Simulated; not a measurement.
# O_i (6-fold void) (+1) in a 96-atom cell of TiO2 (Pbcn), part 2 of 2

Aim: the structure, spin and electronic states of O_i (6-fold void) in TiO2 (Pbcn) with charge +1. The model is a cell of 96 host atoms with 1 O put in.

Plane-wave PAW DFT, r2SCAN and PBEsol; relaxation and single points of a defect supercell at fixed charge in a uniform background.

So far. Step 2 (Relaxing the atoms, r2SCAN): Among the atoms that came to bonding distance: O57–O97 1.31 Å (from 1.97).

## 3. Single point

Level of this step: plane-wave PAW DFT, r2SCAN; single point of a charged defect supercell on the structure relaxed with r2SCAN; PAW set soft_1.

Defect states can disperse in a cell of this size, so the energy is taken again at a 2×2×2 shifted mesh, on the relaxed structure. This run also reports how far each state near the gap is spread, and the spin density at the nuclei.

The sampling is now a 2×2×2 shifted mesh.

qp1_M1.point/input.yaml

```yaml
crystal:
  checkpoint: "../qp1_M1.relax.run"
  host: checkpoint
total_charge: 1
basis:
  ecutwfc: 500
  xc_grid: 2
hamiltonian:
  xc: r2scan
  pseudopotentials: { kind: paw, paw: { folder: soft_1 } }
kpoints:
  mp_grid: { grid: [2, 2, 2], shift: [0.5, 0.5, 0.5] }
magnetization:
  spin_polarized: true
  initial_magnetization: 1
  spin_locking: { lock_magnetization: hard }
scf:
  occupations: { method: fermi_dirac, width: 0.01 }
  max_iter: 60
output:
  forces: true
  eigenvalues: true
  charged_corrections:
    epsilon: [8.12, 6.56, 7.66]
    static_epsilon: [96.87, 32.6, 88.34]
    defect_position: [0.0, 0.308589, 0.375]
  eigenstates: { localisation: true }
  populations: true
  efg: {}
checkpoint:
  read: "../qp1_M1.relax.run"
  write: "../qp1_M1.point.run"
  compress: false
  write_wavefunctions: false
  write_every: 100000
```

Launch:

```sh
dft run input.yaml --threads 32 --pin off --max-ram 56524MiB --backend cuda --events-out ev --progress --plain --runs-dir out --max-vram 78GiB
```

Numbers of over 12 decimals in the logs are rounded to 6 here.

The program printed:

```text
[...]
crystal.checkpoint: the structure is that of <dir>, a `relax` run, at its step 21: its result, under r2scan at a charge of 1 e; 97 atoms read, 0 with a starting moment; crystal.structure_sha256 for this input is
[...]
Crystal: 97 atoms, lattice volume = 981.528 Å³
Basis set: ecut = 500 eV, 24899 PW (Γ), exchange–correlation on 144×162×144 points (8 copies of the dense FFT grid, shifted against one another)
Bands: 484, of which v1, the nominal top of the filled ones, is band 387 counted from 1 (386 counted from 0)
Symmetry: 1 space group operations
[...]
k-points: 4 of 8 (time reversal used)
[...]
Stability of the state it starts from, as read at its close in the collinear treatment: not read, because the mixer in use, unlike msr1, does not test its closes by its own steps (another_mixer); its run was given moments
Starting moments: Σ|m| = 1 μB on 97 of 97 sites; this step starts from the density that it was given
[...]
iter 1 solved again at ethr=7.18e-8 eV; its pass at ethr=3.10e-3 eV (dr2=5.55e-4 eV) is discarded
SCF iter   1: F=—  HF=-117255.040121 eV  |F-HF|=—  |Δ(HF+E_count)|=         —  Δρ=7.71e-5 (↑7.03e-5 ↓7.71e-5)  dr2=1.57e-4  dr2_τ=1.84e-6  dr2_m=2.77e-6  M=1.000 μB ∫|m|=1.179 μB  β_m=1.20  ethr=7.18e-8  ⟨swp⟩=4.0  Hψ=24843  notcnv=0
[...]
SCF 1 converged in 7 iterations: F = -117255.046886 eV  dr2 = 3.63e-8
[...]
SCF converged after 7 iterations
[...]
--- Löwdin populations: 97 sites ---
  site symbol       q [e]    m [muB]
     0     Ti     10.4922    -0.0019
     1     Ti     10.4961    -0.0074
  [... 1 atom left out ...]
     3     Ti     10.5568    -0.0243
  [... 1 atom left out ...]
     5      O      6.7055     0.0028
  [... 1 atom left out ...]
     7      O      6.6987     0.0656
  [... 3 atoms left out ...]
    11      O      6.6901     0.0005
  [... 36 atoms left out ...]
    48     Ti     10.5206    -0.0096
  [... 5 atoms left out ...]
    54      O      6.7015     0.0053
  [... 1 atom left out ...]
    56      O      6.1674     0.3778
  [... 7 atoms left out ...]
    64      O      6.6850     0.0693
  [... 31 atoms left out ...]
    96      O      6.1512     0.4623
  spilling = 0.003212 (of n_electrons = 773.000000)
```

The job ended after 11 s (1 × NVIDIA GB200 with 32 threads of Arm Neoverse V2, shared host; peak memory 3.6 GiB; 2.8 min of CPU time).

Under r2SCAN at a 2×2×2 shifted mesh the largest force component on this structure is 0.02 eV/Å.

States next to the filling edge at the first k-point, on the run's own zero (eigenstates.tsv). The participation number counts the atoms that a state is spread over, of 97; bands count from 0.

```
spin  band  energy (eV)  occupation  participation  largest share on  share
down   380        8.446        1.00           43.5               O47   0.06
down   381        8.467        1.00           42.1               O96   0.05
down   382        8.480        1.00           44.3               O53   0.06
down   383        8.507        1.00           42.5               O65   0.07
down   384        8.575        1.00           55.5               O70   0.04
down   385        8.674        1.00           16.6               O97   0.12
down   386       10.043        0.00            3.9               O97   0.38
down   387       11.817        0.00           34.3              Ti25   0.07
down   388       11.832        0.00           36.4              Ti52   0.06
down   389       11.847        0.00           37.1              Ti85   0.05
down   390       11.880        0.00           37.0              Ti63   0.06
  up   381        8.448        1.00           53.0               O95   0.04
  up   382        8.465        1.00           41.9               O81   0.05
  up   383        8.475        1.00           51.8               O59   0.05
  up   384        8.531        1.00           41.1               O79   0.07
  up   385        8.577        1.00           24.3               O12   0.11
  up   386        8.649        1.00           20.0               O65   0.12
  up   387       11.816        0.00           33.2              Ti25   0.07
  up   388       11.831        0.00           35.1              Ti52   0.06
  up   389       11.847        0.00           37.3              Ti85   0.05
  up   390       11.878        0.00           36.8              Ti63   0.07
  up   391       11.892        0.00           39.0              Ti88   0.05
```

Under r2SCAN at the first k-point of a 2×2×2 shifted mesh, the highest filled state is spin down, spread over 17 of 97 atoms, and the lowest empty one, 1.37 eV above it, is spin down, spread over 4 of 97 atoms.

The largest moments in the atoms' spheres: O97 0.31, O57 0.25, O65 0.06, O8 0.06, O59 0.02, Ti4 -0.01 μB.

Contact couplings A = (2/3) μ0 ge μB gN μN ρs / (2S h), for each element's most abundant magnetic isotope:

```
atom  isotope  distance from the centre (Å)  contact spin density (e/Å³)  A (MHz)
 O97      17O                          1.17                        0.592    -53.2
 O57      17O                          2.46                        0.500    -44.9
 O65      17O                          2.11                        0.158    -14.2
  O8      17O                          2.03                        0.153    -13.8
 O59      17O                          4.43                       0.0554     -5.0
 O58      17O                          4.78                       0.0262     -2.4
 Ti4     47Ti                          2.62                      -0.0414      1.5
 O12      17O                          2.09                     -0.00985      0.9
 O60      17O                          3.55                     -0.00939      0.8
 O53      17O                          3.48                     -0.00849      0.8
```

## 4. Single point on the relaxed structure, PBEsol

PBEsol on the same structure is run to see how far the result rests on the functional, though not on the errors that semilocal functionals share; the sampling changes too, to one point at (¼, ¼, ¼), so differences hold both changes. This run also reports how far each state near the gap is spread, and the spin density at the nuclei.

The sampling is now one point at (¼, ¼, ¼).

qp1_M1.pbesol/input.yaml

```yaml
crystal:
  checkpoint: "../qp1_M1.relax.run"
  host: checkpoint
total_charge: 1
basis:
  ecutwfc: 420
  xc_grid: 2
hamiltonian:
  xc: pbesol
  pseudopotentials: { kind: paw, paw: { folder: soft_1 }, xc_functional: pbe }
kpoints:
  mp_grid: { grid: [1, 1, 1], shift: [0.25, 0.25, 0.25] }
magnetization:
  spin_polarized: true
  initial_magnetization: 1
  spin_locking: { lock_magnetization: hard }
scf:
  occupations: { method: fermi_dirac, width: 0.01 }
  max_iter: 60
output:
  forces: true
  eigenvalues: true
  charged_corrections:
    epsilon: [8.12, 6.56, 7.66]
    static_epsilon: [96.87, 32.6, 88.34]
    defect_position: [0.0, 0.308589, 0.375]
  eigenstates: { localisation: true }
  populations: true
  efg: {}
checkpoint:
  write: "../qp1_M1.pbesol.run"
  compress: false
  write_wavefunctions: false
  write_every: 100000
```

The program printed:

```text
[...]
Crystal: 97 atoms, lattice volume = 981.528 Å³
Basis set: ecut = 420 eV, 19195 PW (Γ), exchange–correlation on 128×150×144 points (8 copies of the dense FFT grid, shifted against one another)
Bands: 484, of which v1, the nominal top of the filled ones, is band 387 counted from 1 (386 counted from 0)
Symmetry: 1 space group operations
[...]
k-points: 1
[...]
Starting moments: Σ|m| = 1 μB on 2 of 97 sites
[...]
SCF iter   1: F=—  HF=-115772.165707 eV  |F-HF|=—  |Δ(HF+E_count)|=         —  Δρ=4.29e-2 (↑4.29e-2 ↓3.66e-2)  dr2=1.24e2  dr2_m=2.56e-1  M=1.000 μB ∫|m|=1.040 μB  β_m=0.30  ethr=3.10e-3  ⟨swp⟩=4.0  Hψ=2954  notcnv=0  defer=25
[...]
spin=Collinear: Kerker preconditioning applied to the charge; magnetization (m = ρ↑ − ρ↓) channel mixes plain (no charge-response kernel on spin).
SCF iter   2: F=—  HF=-115763.794725 eV  |F-HF|=—  |Δ(HF+E_count)|=    8.37e0  Δρ=2.25e-2 (↑2.25e-2 ↓2.23e-2)  dr2=2.51e1  dr2_m=1.61e-1  M=1.000 μB ∫|m|=1.060 μB  β_m=0.40  ethr=3.10e-3  ⟨swp⟩=2.5  Hψ=1695  notcnv=0  defer=132
[...]
SCF iter   4: F=—  HF=-115761.079416 eV  |F-HF|=—  |Δ(HF+E_count)|=    1.09e0  Δρ=5.66e-3 (↑5.60e-3 ↓5.66e-3)  dr2=3.13e0  dr2_m=2.22e-3  M=1.000 μB ∫|m|=1.120 μB  β_m=0.50  ethr=1.36e-3  ⟨swp⟩=3.0  Hψ=1502  notcnv=0  defer=171
[...]
SCF 1 converged in 16 iterations: F = -115760.595356 eV  dr2 = 1.38e-8
[...]
SCF converged after 16 iterations
[...]
--- Löwdin populations: 97 sites ---
  site symbol       q [e]    m [muB]
     0     Ti     10.6084    -0.0004
     1     Ti     10.6112    -0.0046
  [... 1 atom left out ...]
     3     Ti     10.6750    -0.0178
  [... 1 atom left out ...]
     5      O      6.6460     0.0045
  [... 1 atom left out ...]
     7      O      6.6369     0.0704
  [... 3 atoms left out ...]
    11      O      6.6321     0.0010
  [... 36 atoms left out ...]
    48     Ti     10.6347    -0.0064
  [... 5 atoms left out ...]
    54      O      6.6422     0.0059
  [... 1 atom left out ...]
    56      O      6.1459     0.3545
  [... 7 atoms left out ...]
    64      O      6.6233     0.0759
  [... 31 atoms left out ...]
    96      O      6.1417     0.4205
  spilling = 0.003274 (of n_electrons = 773.000000)
```

Elapsed: 6.7 s, on 1 × NVIDIA GB200 with 32 threads; peak memory 2.2 GiB; 72 s of CPU time.

Under PBEsol at one point at (¼, ¼, ¼) the largest force component on this structure is 0.28 eV/Å, so it isn't at rest in these settings.

Under PBEsol at one point at (¼, ¼, ¼), the highest filled state is spin up, spread over 9 of 97 atoms, and the lowest empty one, 0.87 eV above it, is spin down, spread over 4 of 97 atoms.

The largest moments in the atoms' spheres: O97 0.27, O57 0.22, O65 0.07, O8 0.06, O59 0.02, O58 0.01 μB.

Isotropic hyperfine couplings from the contact spin densities (Fermi contact term with core polarisation, no dipolar part), the largest:

| atom | isotope | distance from the centre (Å) | contact spin density (e/Å³) | A (MHz) |
| --- | --- | --- | --- | --- |
| O97 | 17O | 1.17 | 0.218 | -19.6 |
| O57 | 17O | 2.46 | 0.196 | -17.6 |
| O65 | 17O | 2.11 | 0.107 | -9.6 |
| O8 | 17O | 2.03 | 0.102 | -9.2 |
| O59 | 17O | 4.43 | 0.0354 | -3.2 |

From the caveats of place-levels on the r2SCAN run of this state at a 2×2×2 shifted mesh, each cut to its opening words:

- charge +1 (1 μB): its displacements don't fall off away from the defect: farther atoms stand 0.046 Å off the host's places
- charge +1 (1 μB): flagged: stability check not made

## 5. Summary of results

| Item | Value |
| --- | --- |
| charge | +1 |
| total moment | 1.00 μB, locked in the input |
| energy gained in the first finished relaxation of this state as set up | 5.20 eV, from the start as set up |
| largest displacement from the places given at the start (r2SCAN) | 1.17 Å |
| neighbours of O97 (r2SCAN) | O 1.31, Ti 2.09, Ti 2.15, O 2.35, O 2.44, O 2.45 Å |
| correction by place-levels, image charge and alignment (r2SCAN) | 0.11 eV |
| highest filled state at the first k-point (r2SCAN, 2×2×2 shifted mesh) | spin down, spread over 17 of 97 atoms |
| lowest empty state at the first k-point (r2SCAN, 2×2×2 shifted mesh) | 1.37 eV above it, spin down, spread over 4 of 97 atoms |
| largest moment in an atom's sphere (r2SCAN, 2×2×2 shifted mesh) | 0.31 μB on O97 |
| largest contact hyperfine coupling (r2SCAN, 2×2×2 shifted mesh) | -53 MHz (17O, O97) |
| highest filled state at the first k-point (PBEsol, one point at (¼, ¼, ¼)) | spin up, spread over 9 of 97 atoms |
| lowest empty state at the first k-point (PBEsol, one point at (¼, ¼, ¼)) | 0.87 eV above it, spin down, spread over 4 of 97 atoms |
| largest moment in an atom's sphere (PBEsol, one point at (¼, ¼, ¼)) | 0.27 μB on O97 |

**Reading.** At charge +1 the cell relaxes by 5.20 eV from its start (a figure that depends in part on that start) in its first finished relaxation; after the last one (r2SCAN) atoms stand up to 1.17 Å from the places given at the start; at the first k-point (r2SCAN, 2×2×2 shifted mesh) the highest filled state is spread over 17 of 97 atoms and the lowest empty one lies 1.37 eV above it. place-levels (r2SCAN) holds charge +1 at 1 μB, and puts (+1/0) at 0.89 eV above the valence top, with a gap of 3.05 eV. The energy fell by 5.201 eV from the randomly displaced start; against the sites as typed, O97 ends farthest off, by 1.17 Å, once the mean shift is taken out. O97 ends 1.17 Å from where it was put, so the defect's name tells the start alone. Against a neutral run at the same places, place-levels reads the difference in charge as narrow (0.85 Å where it is widest against the cell, wide from 1.70 Å); the carrier so read can be that of either run. Keep in mind (r2SCAN results): r2SCAN makes the gap too small and tends to spread out bound carriers.

[Logs are printed without paths, hosts, clocks, repeated set-up lines and the standing remarks that a program may print on its own settings, such as how far it seeks lower states.]

[Hosts, paths, dates, database ids (printed as entryN), source tags and the programs' standing remarks are cut or masked in the printed files.]

[A defect's name tells the site on which it was built; relaxed atoms can leave that site.]

[For some hosts the program warned that the k-mesh of the response run may be too coarse for force constants and the static dielectric constant; such warnings are not shown here.]
